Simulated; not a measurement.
# O_i (6-fold void) (0) in a 72-atom cell of SiO2 (P3_121)

Aim: the structure, spin and electronic states of O_i (6-fold void) in SiO2 (P3_121) with charge 0. The model is a cell of 72 host atoms with 1 O put in.

Program: an electronic-structure code. Level of theory: plane-wave PAW DFT, r2SCAN; relaxation and single points of a defect supercell. Results are calculated unless marked as measured.

## 1. Starting point

The cell holds 73 atoms: 24 Si and 49 O. Cell: a = 9.842 Å, b = 9.842 Å, c = 10.833 Å, α = 90.0°, β = 90.0°, γ = 120.0°. It derives from SiO2 (space group P3_121). Nearest the centre at fractional (0.497, 0.163, 0.100): O73 at 0.00 Å, O8 at 2.21 Å, O42 at 2.22 Å, O23 at 2.22 Å, O43 at 2.22 Å, Si3 at 2.37 Å, O18 at 2.44 Å, O49 at 2.55 Å.

Screening for the image-charge correction: ε∞ = (2.49, 2.49, 2.52), ε0 = (4.64, 4.64, 4.86), computed on the host (DFPT, PBEsol, on the r2SCAN cell), and a cell off the functional's own equilibrium shifts the ionic part.

The cell's shortest repeat is 9.8 Å.

The run is spin-polarised, with the moment locked to 2 μB.

## 2. Geometry, r2SCAN

Each atom starts 0.05 Å or so off its site in a random direction. Forces are taken at one point at (¼, ¼, ¼). The moment is locked at 2 μB to get this spin state; other moments, where tried, are runs of their own.

q0_M2.relax/input.yaml

```yaml
crystal:
  lattice:
    - [9.84220413, 0.0, 0.0]
    - [-4.92110207, 8.52359881, 0.0]
    - [0.0, 0.0, 10.83306953]
  atoms:
    - { symbol: Si, position: [0.26551436, 0.26551436, 0.0] }
    - { symbol: Si, position: [0.0, 0.23448564, 0.33333333] }
    - { symbol: Si, position: [0.23448564, 0.0, 0.16666667] }
    - { symbol: O, position: [0.13451903, 0.2066065, 0.39229212] }
    - { symbol: O, position: [0.2933935, 0.42791253, 0.05895878] }
    - { symbol: O, position: [0.07208747, 0.36548097, 0.22562545] }
    - { symbol: O, position: [0.2066065, 0.13451903, 0.10770788] }
    - { symbol: O, position: [0.36548097, 0.07208747, 0.27437455] }
    - { symbol: O, position: [0.42791253, 0.2933935, 0.44104122] }
    - { symbol: Si, position: [0.26551436, 0.26551436, 0.5] }
    - { symbol: Si, position: [0.0, 0.23448564, 0.83333333] }
    - { symbol: Si, position: [0.23448564, 0.0, 0.66666667] }
    - { symbol: O, position: [0.13451903, 0.2066065, 0.89229212] }
    - { symbol: O, position: [0.2933935, 0.42791253, 0.55895878] }
    - { symbol: O, position: [0.07208747, 0.36548097, 0.72562545] }
    - { symbol: O, position: [0.2066065, 0.13451903, 0.60770788] }
    - { symbol: O, position: [0.36548097, 0.07208747, 0.77437455] }
    - { symbol: O, position: [0.42791253, 0.2933935, 0.94104122] }
    - { symbol: Si, position: [0.26551436, 0.76551436, 0.0] }
    - { symbol: Si, position: [0.0, 0.73448564, 0.33333333] }
    - { symbol: Si, position: [0.23448564, 0.5, 0.16666667] }
    - { symbol: O, position: [0.13451903, 0.7066065, 0.39229212] }
    - { symbol: O, position: [0.2933935, 0.92791253, 0.05895878] }
    - { symbol: O, position: [0.07208747, 0.86548097, 0.22562545] }
    - { symbol: O, position: [0.2066065, 0.63451903, 0.10770788] }
    - { symbol: O, position: [0.36548097, 0.57208747, 0.27437455] }
    - { symbol: O, position: [0.42791253, 0.7933935, 0.44104122] }
    - { symbol: Si, position: [0.26551436, 0.76551436, 0.5] }
    - { symbol: Si, position: [0.0, 0.73448564, 0.83333333] }
    - { symbol: Si, position: [0.23448564, 0.5, 0.66666667] }
    - { symbol: O, position: [0.13451903, 0.7066065, 0.89229212] }
    - { symbol: O, position: [0.2933935, 0.92791253, 0.55895878] }
    - { symbol: O, position: [0.07208747, 0.86548097, 0.72562545] }
    - { symbol: O, position: [0.2066065, 0.63451903, 0.60770788] }
    - { symbol: O, position: [0.36548097, 0.57208747, 0.77437455] }
    - { symbol: O, position: [0.42791253, 0.7933935, 0.94104122] }
    - { symbol: Si, position: [0.76551436, 0.26551436, 0.0] }
    - { symbol: Si, position: [0.5, 0.23448564, 0.33333333] }
    - { symbol: Si, position: [0.73448564, 0.0, 0.16666667] }
    - { symbol: O, position: [0.63451903, 0.2066065, 0.39229212] }
    - { symbol: O, position: [0.7933935, 0.42791253, 0.05895878] }
    - { symbol: O, position: [0.57208747, 0.36548097, 0.22562545] }
    - { symbol: O, position: [0.7066065, 0.13451903, 0.10770788] }
    - { symbol: O, position: [0.86548097, 0.07208747, 0.27437455] }
    - { symbol: O, position: [0.92791253, 0.2933935, 0.44104122] }
    - { symbol: Si, position: [0.76551436, 0.26551436, 0.5] }
    - { symbol: Si, position: [0.5, 0.23448564, 0.83333333] }
    - { symbol: Si, position: [0.73448564, 0.0, 0.66666667] }
    - { symbol: O, position: [0.63451903, 0.2066065, 0.89229212] }
    - { symbol: O, position: [0.7933935, 0.42791253, 0.55895878] }
    - { symbol: O, position: [0.57208747, 0.36548097, 0.72562545] }
    - { symbol: O, position: [0.7066065, 0.13451903, 0.60770788] }
    - { symbol: O, position: [0.86548097, 0.07208747, 0.77437455] }
    - { symbol: O, position: [0.92791253, 0.2933935, 0.94104122] }
    - { symbol: Si, position: [0.76551436, 0.76551436, 0.0] }
    - { symbol: Si, position: [0.5, 0.73448564, 0.33333333] }
    - { symbol: Si, position: [0.73448564, 0.5, 0.16666667] }
    - { symbol: O, position: [0.63451903, 0.7066065, 0.39229212] }
    - { symbol: O, position: [0.7933935, 0.92791253, 0.05895878] }
    - { symbol: O, position: [0.57208747, 0.86548097, 0.22562545] }
    - { symbol: O, position: [0.7066065, 0.63451903, 0.10770788] }
    - { symbol: O, position: [0.86548097, 0.57208747, 0.27437455] }
    - { symbol: O, position: [0.92791253, 0.7933935, 0.44104122] }
    - { symbol: Si, position: [0.76551436, 0.76551436, 0.5] }
    - { symbol: Si, position: [0.5, 0.73448564, 0.83333333] }
    - { symbol: Si, position: [0.73448564, 0.5, 0.66666667] }
    - { symbol: O, position: [0.63451903, 0.7066065, 0.89229212] }
    - { symbol: O, position: [0.7933935, 0.92791253, 0.55895878] }
    - { symbol: O, position: [0.57208747, 0.86548097, 0.72562545] }
    - { symbol: O, position: [0.7066065, 0.63451903, 0.60770788] }
    - { symbol: O, position: [0.86548097, 0.57208747, 0.77437455] }
    - { symbol: O, position: [0.92791253, 0.7933935, 0.94104122] }
    - { symbol: O, position: [0.496901, 0.162989, 0.099574] }
  host:
    repeats: [2, 2, 2]
    atoms:
      - { symbol: Si, position: [0.53102872, 0.53102872, 0.0] }
      - { symbol: Si, position: [0.0, 0.46897128, 0.66666667] }
      # ... 7 more atoms of the perfect host
basis:
  ecutwfc: 500
  xc_grid: 2
hamiltonian:
  xc: r2scan
  pseudopotentials: { kind: paw, paw: { folder: soft_1 } }
kpoints:
  mp_grid: { grid: [1, 1, 1], shift: [0.25, 0.25, 0.25] }
magnetization:
  spin_polarized: true
  initial_magnetization: 2
  spin_locking: { lock_magnetization: hard }
scf:
  occupations: { method: fixed }
  max_iter: 60
output:
  forces: true
  charged_corrections:
    epsilon: [2.49, 2.49, 2.52]
    static_epsilon: [4.64, 4.64, 4.86]
    defect_position: [0.496901, 0.162989, 0.099574]
relax:
  f_tol: 0.02
  max_steps: 80
  random_displacement: { amplitude: 0.05, seed: 7680 }
checkpoint:
  write: "../q0_M2.relax.run"
  compress: false
  write_wavefunctions: true
  write_every: 100000
```

Run with:

```
> dft run input.yaml --threads 8 --pin off --max-ram 22609MiB --backend cpu --events-out ev --progress --plain --runs-dir out
```

Numbers of over 12 decimals in the logs are rounded to 6 here.

The program printed:

```text
[... repeated set-up lines and file paths are left out, and long positions are rounded to six places ...]
Warning: This run holds its total moment fixed (magnetization.spin_locking.lock_magnetization: hard) and mixes its density by anderson or broyden (scf.mixing.algorithm, typed or taken by auto). [...]
Engine: dft, aarch64-unknown-linux-gnu
Pseudopotentials: kind: paw
Pseudopotential: Si, paw, valence charge 4, recommended cutoff 500 eV (meta_gga), soft_1/Si.paw
Pseudopotential: O, paw, valence charge 6, recommended cutoff 500 eV (meta_gga), soft_1/O.paw
Functional definition: r2SCAN
  parameter k0 = 0.174
  parameter k1 = 0.065
  parameter a1 = 4.9479
  exchange = r2scan_x(k0 = k0, k1 = k1, a1 = a1)
  correlation = r2scan_c
Crystal: 73 atoms, lattice volume = 908.797 Å³
Basis set: ecut = 500 eV, 23025 PW (Γ), exchange–correlation on 144×144×160 points (8 copies of the dense FFT grid, shifted against one another)
Bands: 269, of which v1, the nominal top of the filled ones, is band 195 counted from 1 (194 counted from 0)
Symmetry: 1 space group operations
k-points: 1
Non-local potential: Si, projectors of the file, l = 0: 2, l = 1: 2, l = 2: 1
Non-local potential: O, projectors of the file, l = 0: 2, l = 1: 2, l = 2: 1
PAW form: soft (Blöchl's): semilocal exchange-correlation on the pseudo side does not see the compensation charge
PAW frozen core: Si, regenerated for the run's functional (the file was generated under x = pbe(κ = 0.804, μ = 0.219515), c = pbe(β = 0.066725))
PAW frozen core: O, regenerated for the run's functional (the file was generated under x = pbe(κ = 0.804, μ = 0.219515), c = pbe(β = 0.066725))
PAW one-centre angular grid: Si, 302 points (default); XC on 160 Gauss nodes
PAW one-centre angular grid: O, 302 points (default); XC on 160 Gauss nodes
Initial density: superposition of atomic densities (chi_scale 0.1, normalization cell, long waves kept (reshape's long-wave potential 0.18 eV rms))
Starting moments: Σ|m| = 2 μB on 73 of 73 sites
Initial wavefunctions: pseudopotential atomic-orbital guess
Functional: x = r2scan, c = r2scan; τ floored in thin density (d = 2e-4 eV/Å³)
SCF iter   1: F=—  HF=-43309.975729 eV  |F-HF|=—  |Δ(HF+E_count)|=         —  Δρ=7.21e-2 (↑6.63e-2 ↓7.21e-2)  dr2=1.46e2  dr2_τ=4.38e0  dr2_m=3.28e0  M=2.000 μB ∫|m|=2.103 μB  β_m=1.20  ethr=3.10e-3  ⟨swp⟩=5.0  Hψ=1750  notcnv=0  defer=140
preconditioner: auto → Resta (q_TF=auto, 2.370 Å⁻¹)  ε∞=2.9  [insulator: Δε(μ)=0.383 eV  Ē_g=15.133 eV  n_scr=212 (ndim 8)  ℏωp=21.1 eV  f_vac=0.004  ε∞_Penn≈2.9]
spin=Collinear: Resta preconditioning applied to the charge; magnetization (m = ρ↑ − ρ↓) channel mixes plain (no charge-response kernel on spin).
SCF iter   2: F=—  HF=-43282.667871 eV  |F-HF|=—  |Δ(HF+E_count)|=    2.73e1  Δρ=3.34e-2 (↑3.34e-2 ↓3.30e-2)  dr2=3.79e1  dr2_τ=4.30e-1  dr2_m=2.13e-2  M=2.000 μB ∫|m|=2.173 μB  β_m=1.20  ethr=3.10e-3  ⟨swp⟩=3.0  Hψ=1103  notcnv=0  defer=142  κ⁻¹=1.0e0(r=1)
SCF iter   3: F=—  HF=-43280.659291 eV  |F-HF|=—  |Δ(HF+E_count)|=    2.01e0  Δρ=1.70e-2 (↑1.69e-2 ↓1.70e-2)  dr2=5.39e0  dr2_τ=1.05e-1  dr2_m=1.94e-2  M=2.000 μB ∫|m|=2.127 μB  β_m=1.20  ethr=3.10e-3  ⟨swp⟩=3.0  Hψ=924  notcnv=0  defer=142  κ⁻¹=6.9e-2(r=2)
SCF iter   4: F=—  HF=-43281.477942 eV  |F-HF|=—  |Δ(HF+E_count)|=   8.19e-1  Δρ=1.10e-2 (↑1.10e-2 ↓1.10e-2)  dr2=1.91e0  dr2_τ=4.44e-2  dr2_m=4.59e-3  M=2.000 μB ∫|m|=2.164 μB  β_m=1.20  ethr=1.38e-3  ⟨swp⟩=2.0  Hψ=707  notcnv=0  defer=143  κ⁻¹=9.3e-3(r=3)
SCF iter   5: F=—  HF=-43281.918404 eV  |F-HF|=—  |Δ(HF+E_count)|=   4.40e-1  Δρ=2.43e-3 (↑2.43e-3 ↓2.39e-3)  dr2=1.24e-1  dr2_τ=2.90e-3  dr2_m=2.69e-3  M=2.000 μB ∫|m|=2.157 μB  β_m=1.20  ethr=4.89e-4  ⟨swp⟩=3.0  Hψ=703  notcnv=0  defer=144  κ⁻¹=1.5e-3(r=4)
SCF iter   6: F=—  HF=-43281.956324 eV  |F-HF|=—  |Δ(HF+E_count)|=   3.79e-2  Δρ=1.02e-3 (↑1.02e-3 ↓9.95e-4)  dr2=2.37e-2  dr2_τ=6.40e-4  dr2_m=2.59e-4  M=2.000 μB ∫|m|=2.121 μB  β_m=1.20  ethr=3.17e-5  ⟨swp⟩=2.5  Hψ=699  notcnv=0  defer=144  κ⁻¹=3.7e-4(r=5)
SCF iter   7: F=—  HF=-43281.967660 eV  |F-HF|=—  |Δ(HF+E_count)|=   1.13e-2  Δρ=6.47e-4 (↑6.14e-4 ↓6.47e-4)  dr2=8.08e-3  dr2_τ=2.16e-4  dr2_m=5.07e-5  M=2.000 μB ∫|m|=2.119 μB  β_m=1.20  ethr=6.08e-6  ⟨swp⟩=2.5  Hψ=777  notcnv=0  defer=144  κ⁻¹=2.8e-5(r=6)
SCF iter   8: F=—  HF=-43281.974687 eV  |F-HF|=—  |Δ(HF+E_count)|=   7.03e-3  Δρ=2.71e-4 (↑2.46e-4 ↓2.71e-4)  dr2=1.40e-3  dr2_τ=2.62e-5  dr2_m=3.95e-5  M=2.000 μB ∫|m|=2.120 μB  β_m=1.20  ethr=2.07e-6  ⟨swp⟩=2.0  Hψ=775  notcnv=0  defer=144  κ⁻¹=1.1e-5(r=7)
SCF iter   9: F=—  HF=-43281.976054 eV  |F-HF|=—  |Δ(HF+E_count)|=   1.37e-3  Δρ=1.48e-4 (↑1.17e-4 ↓1.48e-4)  dr2=3.05e-4  dr2_τ=4.21e-6  dr2_m=4.51e-6  M=2.000 μB ∫|m|=2.118 μB  β_m=1.20  ethr=3.58e-7  ⟨swp⟩=2.0  Hψ=724  notcnv=0  defer=144  κ⁻¹=1.7e-6(r=8)
SCF iter  10: F=—  HF=-43281.976217 eV  |F-HF|=—  |Δ(HF+E_count)|=   1.63e-4  Δρ=1.04e-4 (↑7.57e-5 ↓1.04e-4)  dr2=1.19e-4  dr2_τ=1.58e-6  dr2_m=2.92e-6  M=2.000 μB ∫|m|=2.118 μB  β_m=1.20  ethr=7.83e-8  ⟨swp⟩=2.0  Hψ=741  notcnv=0  defer=144  κ⁻¹=1.1e-6(r=8)
[...]
relax step   3: F+E_penalty+E_count = -43284.99041429 eV  Δ(F+E_penalty+E_count) = -1.253e0 eV  max|allowed force component| = 5.124e-1 eV/Å  Δτ_max = 0.1254 Å  (8 SCF iters, dr2 threshold 1.00e-4 eV, accepted)
relax step   4: F+E_penalty+E_count = -43284.99922209 eV  Δ(F+E_penalty+E_count) = -8.808e-3 eV  max|allowed force component| = 3.493e-1 eV/Å  Δτ_max = 0.0956 Å  (9 SCF iters, dr2 threshold 1.64e-5 eV, accepted)
relax step   5: F+E_penalty+E_count = -43285.01748312 eV  Δ(F+E_penalty+E_count) = -1.826e-2 eV  max|allowed force component| = 1.800e-1 eV/Å  Δτ_max = 0.1136 Å  (10 SCF iters, dr2 threshold 7.62e-6 eV, accepted)
relax step   6: F+E_penalty+E_count = -43285.03981309 eV  Δ(F+E_penalty+E_count) = -2.233e-2 eV  max|allowed force component| = 4.706e-2 eV/Å  Δτ_max = 0.0612 Å  (8 SCF iters, dr2 threshold 8.60e-6 eV, accepted)
[...]
relax step   7: F+E_penalty+E_count = -43285.04104614 eV  Δ(F+E_penalty+E_count) = -1.233e-3 eV  max|allowed force component| = 1.725e-2 eV/Å  Δτ_max = 0.0140 Å  (10 SCF iters, accepted)
NSCF: frozen V_eff on 1 k-points
the band table was solved once a step of the walk had ended and its energy, with any forces and stress, was formed, with the checks that follow a solve (2951 applications of the Hamiltonian). They found nothing against the state; [...]
iter 1 solved again at ethr=3.49e-12 eV; its pass at ethr=3.10e-3 eV (dr2=1.36e-8 eV) is discarded
SCF iter   1: F=—  HF=-43285.041046 eV  |F-HF|=—  |Δ(HF+E_count)|=         —  Δρ=9.35e-7 (↑9.35e-7 ↓9.34e-7)  dr2=1.35e-8  dr2_τ=4.42e-10  dr2_m=6.17e-11  M=2.000 μB ∫|m|=2.130 μB  β_m=1.20  ethr=3.49e-12  ⟨swp⟩=2.0  Hψ=1883  notcnv=0
SCF iter   2: F=-43285.041046 eV  HF=-43285.041046 eV  |F-HF|=8.19e-9  |Δ(HF+E_count)|=   6.39e-9  Δρ=6.95e-7 (↑6.61e-7 ↓6.95e-7)  dr2=7.27e-9  dr2_τ=2.18e-10  dr2_m=1.13e-11  M=2.000 μB ∫|m|=2.130 μB  ethr=3.47e-12  ⟨swp⟩=2.5  Hψ=937  notcnv=0
SCF 8 converged in 2 iterations: F = -43285.041046 eV  dr2 = 7.27e-9
NSCF: frozen V_eff on 1 k-points
the band table was solved once a step of the walk had ended and its energy, with any forces and stress, was formed, with the checks that follow a solve (1874 applications of the Hamiltonian). They found nothing against the state; [...]
SCF converged after 2 iterations
Stability not checked: this state was not tested for a lower state beside it, because the mixer in use, unlike msr1, does not test its closes by its own steps (another_mixer; see scf.mixing.algorithm and scf.lower_state_search)
Magnetization: 2.0000 μB (196.0000 up, 194.0000 down)
Absolute magnetization: 2.1305 μB (∫|ρ↑−ρ↓|, with the PAW one-centre terms)
Spin contamination: 0.0090 ħ² per cell (⟨S²⟩ above its minimum at these occupations)
Per-site moments (μB) at R_I (Å): [(-0.000181613, 0.664067), (1.4909130884862027e-6, 0.664981), (-0.000430026, 0.666578), [... 70 left out ...]
Free energy (F): -43285.041046 eV
Harris-Foulkes:  -43285.041046 eV  (|F-HF|=8.19e-9)
Internal energy: -43285.041046 eV  (E = F + TS)
E sigma→0 (E₀):  -43285.041046 eV
Fermi energy:    2.868576 (↑ 2.133211, ↓ 2.868576) eV
--- Per-component energies (eV) ---
  E_band       = -1935.209831
  E_kinetic    = 9567.688206
  E_local      = -23717.295914  (includes V_loc(G=0)·N_el)
  E_nonlocal   = 3045.232902
  E_hartree    = 8706.020669
  E_xc         = -4791.488880
  E_vxc        = -6323.277635  (∫ρ·V_xc dr)
  E_paw        = -20569.009988  (= ΣΔE_a)
  E_vpaw       = -2314.958576  (= ΣTr[D̂ρ^β])
  E_aug_tail   = 0.013868  (compensation charges beyond the density's cutoff)
  E_vtau       = 395.345419  (kinetic-family band-sum trace: ∫τ·v_τ [+ j·A + Jᵃ·Aᵃ] dr)
  E_ewald      = -15522.802399
  E_core_change = -3.399510  (= ΣΔE_core)
  E_smearing   = -0.000000  (= −TS)
  E_closure    = 0.000000  (closes the sum)
  Σ components = -43285.041046   (vs F -43285.041046, Δ=0.00e0)
--- Forces (eV/Å), atoms counted from 1 ---
  atom   1  Si     0.00646053    -0.00149118    -0.00093778
  atom   2  Si    -0.00361019    -0.00058764     0.00121223
  atom   3  Si     0.00933695    -0.00476769    -0.00824230
  [... 4 atoms left out ...]
  atom   8  O      0.00126492     0.00366046     0.00203335
  [... 9 atoms left out ...]
  atom  18  O     -0.00469402     0.00598951    -0.01727856
  [... 4 atoms left out ...]
  atom  23  O     -0.00379933    -0.01075432     0.00455164
  [... 13 atoms left out ...]
  atom  37  Si    -0.00708861    -0.01222330     0.01485349
  atom  38  Si     0.00189567     0.00004361    -0.00819974
  [... 3 atoms left out ...]
  atom  42  O     -0.00514436     0.00104072     0.00931840
  atom  43  O      0.01238443    -0.00028960    -0.00383859
  [... 5 atoms left out ...]
  atom  49  O     -0.00330712    -0.00183697     0.00426908
  [... 23 atoms left out ...]
  atom  73  O     -0.00092461    -0.00175696    -0.00118240
  max |Σ_I F_I| component: 1.39e-3 eV/Å
--- Band table (eV) ---
  k-point 0 ↑: bands = ["-18.1808", "-18.0074", "-17.9304", "-17.9083", [... 261 left out ...] "15.1215", "15.1662", "15.1903", "15.2414"]
  k-point 0 ↓: bands = ["-18.0975", "-17.9469", "-17.9229", "-17.8833", [... 261 left out ...] "15.1323", "15.1800", "15.1978", "15.2486"]
--- Relaxed structure (7 steps of the walk, 7 accepted, 0 SCFs on fresh bases) ---
  F+E_penalty+E_count = -43285.04104614 eV   max|allowed force component| = 1.725e-2 eV/Å
  atoms:
    - { symbol: Si, position: [0.264205, 0.265831, -0.003554] }
    - { symbol: Si, position: [3.938791226357208e-5, 0.229577, 0.334799] }
    - { symbol: Si, position: [0.235351, 0.003220, 0.166304] }
    [... 4 atoms left out ...]
    - { symbol: O, position: [0.355345, 0.073073, 0.283006] }
    [... 9 atoms left out ...]
    - { symbol: O, position: [0.426999, 0.297492, 0.932257] }
    [... 4 atoms left out ...]
    - { symbol: O, position: [0.284886, 0.916763, 0.063375] }
    [... 13 atoms left out ...]
    - { symbol: Si, position: [0.764729, 0.267836, 0.000762] }
    - { symbol: Si, position: [0.496288, 0.233664, 0.339709] }
    [... 3 atoms left out ...]
    - { symbol: O, position: [0.573278, 0.370683, 0.235039] }
    - { symbol: O, position: [0.715149, 0.131800, 0.103696] }
    [... 5 atoms left out ...]
    - { symbol: O, position: [0.644743, 0.217637, 0.884018] }
    [... 23 atoms left out ...]
    - { symbol: O, position: [0.500071, 0.189151, 0.083553] }
```

The job ended after 3.6 min (8 threads of Arm Neoverse V2, shared host; peak memory 3.7 GiB).

The steps of the relaxation:

| step | energy less that of the first step (eV) | largest force component (eV/Å) |
| --- | --- | --- |
| 1 | 0.0000 | 4.7476 |
| 2 | -1.7606 | 2.8465 |
| 3 | -3.0141 | 0.5124 |
| 4 | -3.0229 | 0.3493 |
| 5 | -3.0411 | 0.1800 |
| 6 | -3.0635 | 0.0471 |
| 7 | -3.0647 | 0.0173 |

The atoms that moved most (Å, from the sites as typed, ahead of the random displacement, the mean shift of all atoms taken out):

| atom | dx | dy | dz | length |
| --- | --- | --- | --- | --- |
| O73 | -0.096 | 0.218 | -0.174 | 0.295 |
| O8 | -0.103 | 0.004 | 0.093 | 0.139 |
| O49 | 0.048 | 0.089 | -0.090 | 0.136 |
| O23 | -0.027 | -0.100 | 0.048 | 0.114 |
| O43 | 0.099 | -0.028 | -0.044 | 0.112 |
| O42 | -0.012 | 0.040 | 0.102 | 0.110 |
| O18 | -0.027 | 0.030 | -0.095 | 0.104 |
| O41 | 0.043 | 0.008 | 0.076 | 0.088 |

The largest force component ends at 0.0173 eV/Å, within the tolerance of 0.02 eV/Å. The energy fell by 3.06 eV, counted from the randomly displaced start.

Neighbours of O73 at the end:

| atom | distance (Å) |
| --- | --- |
| O18 | 2.260 |
| O42 | 2.262 |
| O43 | 2.458 |
| O23 | 2.458 |
| Si37 | 2.484 |
| Si3 | 2.485 |
| O8 | 2.525 |
| O49 | 2.526 |

(Continued in part 2 of 2.)

[Logs are printed without paths, hosts, clocks, repeated set-up lines and the standing remarks that a program may print on its own settings, such as how far it seeks lower states.]

[Hosts, paths, dates, database ids (printed as entryN), source tags and the programs' standing remarks are cut or masked in the printed files.]

[A defect's name tells the site on which it was built; relaxed atoms can leave that site.]

[For some hosts the program warned that the k-mesh of the response run may be too coarse for force constants and the static dielectric constant; such warnings are not shown here.]
